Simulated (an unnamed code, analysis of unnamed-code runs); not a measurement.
# Ga_i (4-fold void) (+2) in a 54-atom cell of GaN (F-43m)

One charge state (+2) of a self-interstitial in GaN (F-43m), run in a cell of 54 host atoms with 1 Ga put in.

Method: plane-wave PAW DFT, PBE; relaxation and single points of a defect supercell at fixed charge in a uniform background, in the unnamed code.

### 1. Set-up

The cell holds 55 atoms: 28 Ga and 27 N. Cell: a = 9.650 Å, b = 9.650 Å, c = 9.650 Å, α = 60.0°, β = 60.0°, γ = 60.0°. It derives from GaN (space group F-43m). Nearest the centre at fractional (0.167, 0.833, 0.833): Ga55 at 0.00 Å, N18 at 1.97 Å, N36 at 1.97 Å, N6 at 1.97 Å, N14 at 1.97 Å, Ga35 at 2.27 Å, Ga23 at 2.27 Å, Ga13 at 2.27 Å. The cell carries charge +2.

As a file:

```xyz
55
Lattice="0.0000 6.8233 6.8233 6.8233 0.0000 6.8233 6.8233 6.8233 0.0000" Properties=species:S:1:pos:R:3 pbc="T T T"
Ga    0.0000    0.0000    0.0000
N     1.1372    1.1372    1.1372
Ga    2.2744    2.2744    0.0000
N     3.4116    3.4116    1.1372
Ga    4.5488    4.5488    0.0000
N     5.6861    5.6861    1.1372
Ga    2.2744    0.0000    2.2744
N     3.4116    1.1372    3.4116
Ga    4.5488    2.2744    2.2744
N     5.6861    3.4116    3.4116
Ga    6.8233    4.5488    2.2744
N     7.9605    5.6861    3.4116
Ga    4.5488    0.0000    4.5488
N     5.6861    1.1372    5.6861
Ga    6.8233    2.2744    4.5488
N     7.9605    3.4116    5.6861
Ga    9.0977    4.5488    4.5488
N    10.2349    5.6861    5.6861
Ga    0.0000    2.2744    2.2744
N     1.1372    3.4116    3.4116
Ga    2.2744    4.5488    2.2744
N     3.4116    5.6861    3.4116
Ga    4.5488    6.8233    2.2744
N     5.6861    7.9605    3.4116
Ga    2.2744    2.2744    4.5488
N     3.4116    3.4116    5.6861
Ga    4.5488    4.5488    4.5488
N     5.6861    5.6861    5.6861
Ga    6.8233    6.8233    4.5488
N     7.9605    7.9605    5.6861
Ga    4.5488    2.2744    6.8233
N     5.6861    3.4116    7.9605
Ga    6.8233    4.5488    6.8233
N     7.9605    5.6861    7.9605
Ga    9.0977    6.8233    6.8233
N    10.2349    7.9605    7.9605
Ga    0.0000    4.5488    4.5488
N     1.1372    5.6861    5.6861
Ga    2.2744    6.8233    4.5488
N     3.4116    7.9605    5.6861
Ga    4.5488    9.0977    4.5488
N     5.6861   10.2349    5.6861
Ga    2.2744    4.5488    6.8233
N     3.4116    5.6861    7.9605
Ga    4.5488    6.8233    6.8233
N     5.6861    7.9605    7.9605
Ga    6.8233    9.0977    6.8233
N     7.9605   10.2349    7.9605
Ga    4.5488    4.5488    9.0977
N     5.6861    5.6861   10.2349
Ga    6.8233    6.8233    9.0977
N     7.9605    7.9605   10.2349
Ga    9.0977    9.0977    9.0977
N    10.2349   10.2349   10.2349
Ga   11.3721    6.8233    6.8233
```

Known beforehand: the electronic dielectric constant, 6.00, and the static one, 10.56, computed on the host (DFPT, PBEsol, on the r2SCAN cell), and a cell off the functional's own equilibrium shifts the ionic part.

The cell's shortest repeat is 9.6 Å.

Spin is on, and the cell's moment is fixed at 1 μB.

### 2. Relaxation, PBE

Each atom starts 0.05 Å or so off its site in a random direction: a symmetric start keeps its symmetry, and would miss off-centre moves and Jahn–Teller distortions. Forces are taken at the zone centre alone. The cell holds 2 electrons fewer than the neutral one, with a uniform background that keeps it neutral on the whole. The electron count is odd, so at least one spin is unpaired; this run locks the moment at 1 μB.

Contents of qp2_M1.relax_smeared/input.yaml:

```yaml
crystal:
  lattice:
    - [0.0, 2.27442012, 2.27442012]
    - [2.27442012, 0.0, 2.27442012]
    - [2.27442012, 2.27442012, 0.0]
  atoms:
    - { symbol: Ga, position: [0.0, 0.0, 0.0] }
    - { symbol: "N", position: [0.25, 0.25, 0.25] }
  supercell: [3, 3, 3]
  defects:
    - { interstitial: { symbol: Ga, position: [0.166667, 0.833333, 0.833333] } }
total_charge: 2
basis:
  ecutwfc: 420
  xc_grid: 2
hamiltonian:
  xc: pbe
  pseudopotentials: { kind: paw, paw: { folder: soft_1 } }
kpoints:
  mp_grid: { grid: [1, 1, 1] }
magnetization:
  spin_polarized: true
  initial_magnetization: 1
  spin_locking: { lock_magnetization: hard }
scf:
  occupations: { method: fermi_dirac, width: 0.01 }
  max_iter: 80
output:
  forces: true
  charged_corrections: { epsilon: 6.0, static_epsilon: 10.56 }
relax:
  f_tol: 0.01
  max_steps: 80
  random_displacement: { amplitude: 0.05, seed: 769 }
checkpoint:
  write: "../qp2_M1.relax_smeared.run"
  compress: false
  write_wavefunctions: true
  write_every: 100000
```

The run is started by

```
> dft run input.yaml --threads 4 --pin off --max-ram 11304MiB --backend cpu --events-out ev --progress --plain --runs-dir out
```

Numbers of over 12 decimals in the logs are rounded to 6 here.

The log of the run:

```text
[... repeated set-up lines and file paths are left out, and long positions are rounded to six places ...]
Engine: dft, aarch64-unknown-linux-gnu
Pseudopotentials: kind: paw
Pseudopotential: Ga, paw, valence charge 13, recommended cutoff 420 eV (normal), soft_1/Ga.paw
Pseudopotential: N, paw, valence charge 5, recommended cutoff 420 eV (normal), soft_1/N.paw
Functional definition: PBE
  parameter kappa = 0.804
  parameter beta = 0.066725
  exchange = pbe_x(kappa = kappa, mu = beta*pi^2/3)
  correlation = pbe_c(beta = beta)
Crystal: 55 atoms, lattice volume = 635.339 Å³
Basis set: ecut = 420 eV, 12387 PW (Γ), exchange–correlation on 144×144×144 points (8 copies of the dense FFT grid, shifted against one another)
Bands: 304, of which v1, the nominal top of the filled ones, is band 249 counted from 1 (248 counted from 0)
Symmetry: 1 space group operations
k-points: 1
Non-local potential: Ga, projectors of the file, l = 0: 2, l = 1: 2, l = 2: 3, l = 3: 1
Non-local potential: N, projectors of the file, l = 0: 2, l = 1: 2, l = 2: 1
PAW form: soft (Blöchl's): semilocal exchange-correlation on the pseudo side does not see the compensation charge
PAW one-centre angular grid: Ga, 590 points (default); XC on 64 Gauss nodes
PAW one-centre angular grid: N, 110 points (default); XC on 64 Gauss nodes
Initial density: superposition of atomic densities (chi_scale 0.1, normalization cell, long waves kept (reshape's long-wave potential 0.21 eV rms))
Starting moments: Σ|m| = 1 μB on 55 of 55 sites
Initial wavefunctions: pseudopotential atomic-orbital guess
Functional: x = pbe(κ = 0.804, μ = 0.219515), c = pbe(β = 0.066725)
SCF iter   1: F=—  HF=-116343.705074 eV  |F-HF|=—  |Δ(HF+E_count)|=         —  Δρ=6.31e-2 (↑6.05e-2 ↓6.31e-2)  dr2=7.88e1  dr2_m=9.47e-2  M=1.000 μB ∫|m|=1.068 μB  β_m=0.30  ethr=3.10e-3  ⟨swp⟩=5.0  Hψ=1888  notcnv=0  defer=51
preconditioner: auto → Resta (q_TF=auto, 2.619 Å⁻¹)  ε∞=4.8  [insulator: Δε(μ)=1.172 eV  Ē_g=16.886 eV  σ=0.010 eV  W_gap=1.00  n_scr=180 (ndim 8)  ℏωp=32.8 eV  f_vac=0.000  D(μ)=0.00/eV (n_scr^D=0)  ε∞_Penn≈4.8]
spin=Collinear: Resta preconditioning applied to the charge; magnetization (m = ρ↑ − ρ↓) channel mixes plain (no charge-response kernel on spin).
SCF iter   2: F=—  HF=-116327.537957 eV  |F-HF|=—  |Δ(HF+E_count)|=    1.62e1  Δρ=3.86e-2 (↑3.64e-2 ↓3.86e-2)  dr2=2.61e1  dr2_m=4.71e-2  M=1.000 μB ∫|m|=1.080 μB  β_m=0.49  ethr=3.10e-3  ⟨swp⟩=2.0  Hψ=832  notcnv=0  defer=102
SCF iter   3: F=—  HF=-116320.340078 eV  |F-HF|=—  |Δ(HF+E_count)|=    7.20e0  Δρ=1.15e-2 (↑1.08e-2 ↓1.15e-2)  dr2=2.15e0  dr2_m=3.46e-3  M=1.000 μB ∫|m|=1.123 μB  β_m=0.68  ethr=3.10e-3  ⟨swp⟩=3.0  Hψ=996  notcnv=0  defer=102
SCF iter   4: F=—  HF=-116319.968755 eV  |F-HF|=—  |Δ(HF+E_count)|=   3.71e-1  Δρ=2.20e-3 (↑2.20e-3 ↓2.17e-3)  dr2=1.25e-1  dr2_m=7.43e-5  M=1.000 μB ∫|m|=1.160 μB  β_m=0.79  ethr=4.33e-4  ⟨swp⟩=3.0  Hψ=1203  notcnv=0  defer=102
SCF iter   5: F=—  HF=-116320.030993 eV  |F-HF|=—  |Δ(HF+E_count)|=   6.22e-2  Δρ=1.77e-3 (↑1.77e-3 ↓1.77e-3)  dr2=4.37e-2  dr2_m=8.95e-6  M=1.000 μB ∫|m|=1.165 μB  β_m=0.76  ethr=2.51e-5  ⟨swp⟩=2.0  Hψ=1012  notcnv=0  defer=102
SCF iter   6: F=—  HF=-116320.033885 eV  |F-HF|=—  |Δ(HF+E_count)|=   2.89e-3  Δρ=2.42e-4 (↑2.42e-4 ↓2.37e-4)  dr2=1.04e-3  dr2_m=8.92e-7  M=1.000 μB ∫|m|=1.167 μB  β_m=0.76  ethr=8.78e-6  ⟨swp⟩=2.0  Hψ=1012  notcnv=0  defer=102
SCF iter   7: F=—  HF=-116320.035537 eV  |F-HF|=—  |Δ(HF+E_count)|=   1.65e-3  Δρ=1.28e-4 (↑1.28e-4 ↓1.23e-4)  dr2=3.23e-4  dr2_m=3.98e-7  M=1.000 μB ∫|m|=1.167 μB  β_m=0.73  ethr=2.09e-7  ⟨swp⟩=2.0  Hψ=1012  notcnv=0  defer=102
SCF iter   8: F=—  HF=-116320.035773 eV  |F-HF|=—  |Δ(HF+E_count)|=   2.36e-4  Δρ=4.35e-5 (↑4.35e-5 ↓4.35e-5)  dr2=3.10e-5  dr2_m=3.15e-8  M=1.000 μB ∫|m|=1.167 μB  β_m=0.87  ethr=6.50e-8  ⟨swp⟩=2.0  Hψ=1003  notcnv=0  defer=102
SCF iter   9: F=—  HF=-116320.035860 eV  |F-HF|=—  |Δ(HF+E_count)|=   8.67e-5  Δρ=1.64e-5 (↑1.64e-5 ↓1.63e-5)  dr2=5.74e-6  dr2_m=2.98e-9  M=1.000 μB ∫|m|=1.167 μB  β_m=0.81  ethr=6.24e-9  ⟨swp⟩=2.0  Hψ=1003  notcnv=0  defer=102
SCF iter  10: F=-116320.035865 eV  HF=-116320.035866 eV  |F-HF|=5.65e-7  |Δ(HF+E_count)|=   6.00e-6  Δρ=6.25e-6 (↑6.21e-6 ↓6.25e-6)  dr2=7.85e-7  dr2_m=8.79e-10  M=1.000 μB ∫|m|=1.167 μB  ethr=5.03e-10  ⟨swp⟩=5.0  Hψ=1960  notcnv=0
SCF 1 converged in 10 iterations: F = -116320.035865 eV  dr2 = 7.85e-7
  greatest PAW one-centre occupation: 0.996 electrons in one spin orbital (limit 2), on the Ga atom at site 12 (counted from 0), in its partial waves of l = 2
relax step   1: F+E_penalty+E_count = -116320.03586539 eV  Δ(F+E_penalty+E_count) = +0.000e0 eV  max|allowed force component| = 6.926e0 eV/Å  Δτ_max = 0.0000 Å  (10 SCF iters, dr2 threshold 2.50e-6 eV, accepted)
[... the SCF cycles and remarks between the steps are left out from here to the last step ...]
relax step   2: F+E_penalty+E_count = -116324.45492685 eV  Δ(F+E_penalty+E_count) = -4.419e0 eV  max|allowed force component| = 2.802e0 eV/Å  Δτ_max = 0.1458 Å  (7 SCF iters, dr2 threshold 1.00e-4 eV, accepted)
relax step   3: F+E_penalty+E_count = -116325.62689725 eV  Δ(F+E_penalty+E_count) = -1.172e0 eV  max|allowed force component| = 2.923e-1 eV/Å  Δτ_max = 0.1175 Å  (7 SCF iters, dr2 threshold 1.00e-4 eV, accepted)
relax step   4: F+E_penalty+E_count = -116325.64419503 eV  Δ(F+E_penalty+E_count) = -1.730e-2 eV  max|allowed force component| = 4.604e-2 eV/Å  Δτ_max = 0.0242 Å  (6 SCF iters, dr2 threshold 5.34e-6 eV, accepted)
relax step   5: F+E_penalty+E_count = -116325.64473856 eV  Δ(F+E_penalty+E_count) = -5.435e-4 eV  max|allowed force component| = 1.448e-3 eV/Å  Δτ_max = 0.0036 Å  (6 SCF iters, dr2 threshold 1.32e-7 eV, accepted)
iter 1 solved again at ethr=3.82e-12 eV; its pass at ethr=3.10e-3 eV (dr2=1.90e-8 eV) is discarded
SCF iter   1: F=—  HF=-116325.644739 eV  |F-HF|=—  |Δ(HF+E_count)|=         —  Δρ=8.07e-7 (↑8.07e-7 ↓7.70e-7)  dr2=1.88e-8  dr2_m=8.82e-11  M=1.000 μB ∫|m|=1.136 μB  β_m=0.30  ethr=3.82e-12  ⟨swp⟩=1.0  Hψ=1690  notcnv=0  defer=102
SCF iter   2: F=-116325.644739 eV  HF=-116325.644739 eV  |F-HF|=3.13e-9  |Δ(HF+E_count)|=   3.59e-9  Δρ=6.11e-7 (↑6.11e-7 ↓5.90e-7)  dr2=1.18e-8  dr2_m=4.72e-11  M=1.000 μB ∫|m|=1.136 μB  ethr=3.79e-12  ⟨swp⟩=2.0  Hψ=1113  notcnv=0
SCF 6 converged in 2 iterations: F = -116325.644739 eV  dr2 = 1.18e-8
relax step   6: F+E_penalty+E_count = -116325.64473856 eV  Δ(F+E_penalty+E_count) = -2.823e-9 eV  max|allowed force component| = 1.441e-3 eV/Å  Δτ_max = 0.0000 Å  (2 SCF iters, accepted)
NSCF: frozen V_eff on 1 k-points
the band table was solved once a step of the walk had ended and its energy, with any forces and stress, was formed, with the checks that follow a solve (2337 applications of the Hamiltonian). They found nothing against the state; [...]
SCF converged after 2 iterations
Magnetization: 1.0000 μB (249.0000 up, 248.0000 down)
Absolute magnetization: 1.0615 μB (∫|ρ↑−ρ↓|, with the PAW one-centre terms)
Spin contamination: 0.0003 ħ² per cell (⟨S²⟩ above its minimum at these occupations)
Per-site moments (μB) at R_I (Å): [(0.00298995, 0.778429), (0.011537, 0.778432), (0.00275522, 0.807881), [... 52 left out ...]
Free energy (F): -116325.644739 eV
Harris-Foulkes:  -116325.644739 eV  (|F-HF|=3.13e-9)
Internal energy: -116325.644739 eV  (E = F + TS)
E sigma→0 (E₀):  -116325.644739 eV
Fermi energy:    11.005044 (↑ 11.899557, ↓ 10.385170) eV
--- Per-component energies (eV) ---
  E_band       = -190.208199
  E_kinetic    = 6603.637207
  E_local      = -39830.136954  (includes V_loc(G=0)·N_el)
  E_nonlocal   = -1565.039861
  E_hartree    = 25185.376729
  E_xc         = -3342.976371
  E_vxc        = -3561.980859  (∫ρ·V_xc dr)
  E_paw        = -59369.931592  (= ΣΔE_a)
  E_vpaw       = -12207.461841  (= ΣTr[D̂ρ^β])
  E_aug_tail   = 0.019005  (compensation charges beyond the density's cutoff)
  E_ewald      = -44006.592902
  E_smearing   = -0.000000  (= −TS)
  E_closure    = 0.000000  (closes the sum)
  E_deformation_potential = 35.929486  (in the stress; not in F)
  Σ components = -116325.644739   (vs F -116325.644739, Δ=0.00e0)
--- Forces (eV/Å), atoms counted from 1 ---
  atom   1  Ga    -0.00053236     0.00005909     0.00015454
  atom   2  N      0.00002673    -0.00011079    -0.00017408
  [... 2 atoms left out ...]
  atom   5  Ga     0.00014110     0.00056000    -0.00002334
  atom   6  N      0.00033222    -0.00090567     0.00046651
  [... 6 atoms left out ...]
  atom  13  Ga    -0.00020211    -0.00034399     0.00014718
  atom  14  N      0.00089097     0.00045438    -0.00044922
  [... 3 atoms left out ...]
  atom  18  N     -0.00064236    -0.00044772    -0.00043104
  [... 4 atoms left out ...]
  atom  23  Ga     0.00012871    -0.00001822    -0.00026419
  [... 7 atoms left out ...]
  atom  31  Ga    -0.00012592    -0.00014263     0.00014111
  [... 3 atoms left out ...]
  atom  35  Ga     0.00079067    -0.00007695    -0.00010007
  atom  36  N     -0.00066173     0.00067322     0.00033423
  [... 18 atoms left out ...]
  atom  55  Ga     0.00002820     0.00003014     0.00004393
  max |Σ_I F_I| component: 8.71e-6 eV/Å
--- Charged-cell corrections in eV (Makov–Payne, q = +2.000 e, ε = 10.560) ---
  F (periodic)     = -116325.644739  (uncorrected; the corrections below are reported, never added to it)
  E_corr1          = +0.916267  (monopole, q²α_M/2εL)
  F Makov-Payne    = -116324.728471  (F + E_corr1; no measured alignment; for a localised charge, not one spread in a band: unchecked)
  no potential alignment in this run, which stands beside a crystal: run the host's input off dft write-host-input, and read the two finished runs by dft place-levels (neither reads a slab, a wire or a sheet, whose cell leaves a vacuum)
--- Band table (eV) ---
  k-point 0 ↑: bands = ["-6.4790", "-6.1254", "-6.1253", "-6.1253", [... 296 left out ...] "18.3015", "18.7278", "19.1935", "19.1935"]
  k-point 0 ↓: bands = ["-6.4404", "-6.1032", "-6.1032", "-6.1031", [... 296 left out ...] "18.3566", "18.7748", "19.2290", "19.2291"]
--- Relaxed structure (6 steps of the walk, 6 accepted, 0 SCFs on fresh bases) ---
  F+E_penalty+E_count = -116325.64473856 eV   max|allowed force component| = 1.441e-3 eV/Å
  atoms:
    - { symbol: Ga, position: [-0.017235, 0.016949, 0.017474] }
    - { symbol: N, position: [0.084573, 0.085211, 0.085743] }
    [... 2 atoms left out ...]
    - { symbol: Ga, position: [-0.017239, 0.016950, 0.649771] }
    - { symbol: N, position: [0.085244, 0.077215, 0.752256] }
    [... 6 atoms left out ...]
    - { symbol: Ga, position: [-0.017233, 0.649243, 0.017475] }
    - { symbol: N, position: [0.085248, 0.751719, 0.077736] }
    [... 3 atoms left out ...]
    - { symbol: N, position: [0.085241, 0.751723, 0.752247] }
    [... 4 atoms left out ...]
    - { symbol: Ga, position: [0.350467, 0.016948, 0.649776] }
    [... 7 atoms left out ...]
    - { symbol: Ga, position: [0.350466, 0.649249, 0.017471] }
    [... 3 atoms left out ...]
    - { symbol: Ga, position: [0.350473, 0.649240, 0.649767] }
    - { symbol: N, position: [0.410736, 0.751727, 0.752245] }
    [... 18 atoms left out ...]
    - { symbol: Ga, position: [0.166616, 0.833097, 0.833616] }
```

Run time: 60 s. Hardware: 4 threads of Arm Neoverse V1, shared host; peak memory 1.5 GiB.

Step by step:

```tsv
step	energy less that of the first step (eV)	largest force component (eV/Å)
1	0.0000	6.9264
2	-4.4191	2.8016
3	-5.5910	0.2923
4	-5.6083	0.0460
5	-5.6089	0.0014
6	-5.6089	0.0014
```

The atoms that moved most (Å, from the sites as typed, ahead of the random displacement, the mean shift of all atoms taken out):

```tsv
atom	dx	dy	dz	length
Ga35	-0.235	0.000	0.000	0.235
Ga5	0.000	-0.235	0.000	0.235
Ga1	0.235	0.000	0.000	0.235
Ga23	0.000	0.000	0.235	0.235
Ga13	0.000	0.000	-0.235	0.235
Ga31	0.000	0.234	0.000	0.234
Ga11	0.027	-0.027	0.027	0.047
Ga17	-0.027	-0.027	-0.027	0.047
```

The largest force component ends at 0.0014 eV/Å, within the tolerance of 0.01 eV/Å. The energy fell by 5.61 eV, counted from the randomly displaced start.

Neighbours of Ga55 at the end:

```tsv
atom	distance (Å)
N18	1.923
N6	1.923
N36	1.923
N14	1.923
Ga5	2.509
Ga13	2.509
Ga23	2.509
Ga35	2.509
Ga31	2.509
Ga1	2.509
```

(Continued in part 2 of 2.)

[Logs are printed without paths, hosts, clocks, repeated set-up lines and the standing remarks that a program may print on its own settings, such as how far it seeks lower states.]

[Hosts, paths, dates, database ids (printed as entryN), source tags and the programs' standing remarks are cut or masked in the printed files.]

[A defect's name tells the site on which it was built; relaxed atoms can leave that site.]

[For some hosts the program warned that the k-mesh of the response run may be too coarse for force constants and the static dielectric constant; such warnings are not shown here.]
